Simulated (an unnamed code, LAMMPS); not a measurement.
## Glassy Na2Si4O9 (90 atoms): a reference run and its variants

Density of this cell: 2.38 g/cm³. The cell holds 90 atoms: 12 Na, 54 O and 24 Si. Cell: a = 10.817 Å, b = 10.817 Å, c = 10.817 Å, α = 90.0°, β = 90.0°, γ = 90.0°. 90 atoms (12 Na, 54 O, 24 Si) placed at random at 2.38 g/cm³, melted at 4500 K for 20 ps at fixed volume with the Morse and Coulomb pair potential with partial charges (Pedone, Malavasi, Menziani, Cormack and Segre, J. Phys. Chem. B 110, 11780 (2006)). Quenched from 4500 K to 300 K at 10 K/ps and fixed volume, held 5 ps.

Geometry: as built.

Reference run: Kohn-Sham DFT, PBE, PAW (set soft_2), plane waves (unnamed code), cutoff 420 eV, Γ point, fixed occupations.

```
r.m.s. force component                           : 1.283 eV/Å
pressure                                         : 5.017 GPa
gap (highest filled to lowest empty level) : 2.874 eV
SCF cycles                                       : 9
time                                             : 9.4 s on 8 threads of Arm Neoverse V2, shared host
```

Variants, in no order:
A. functional PBEsol
B. cutoff 200 eV
C. support functions medium
D. functional r2SCAN (500 eV)
E. cutoff 300 eV

**Question.** Rank the variants by how far their forces lie from the reference's, least first.

C, E, A, D, B.

```
                      variant  Δ force, r.m.s. (meV/Å)  share of r.m.s. force (%)
  C. support functions medium                    0.532                     0.0415
             E. cutoff 300 eV                     17.8                       1.39
         A. functional PBEsol                     58.1                       4.53
D. functional r2SCAN (500 eV)                      138                       10.8
             B. cutoff 200 eV                      299                       23.3
```

[Logs are printed without paths, hosts, clocks, repeated set-up lines and the standing remarks that a program may print on its own settings, such as how far it seeks lower states.]

[Hosts, paths, dates, database ids (printed as entryN), source tags and the programs' standing remarks are cut or masked in the printed files.]
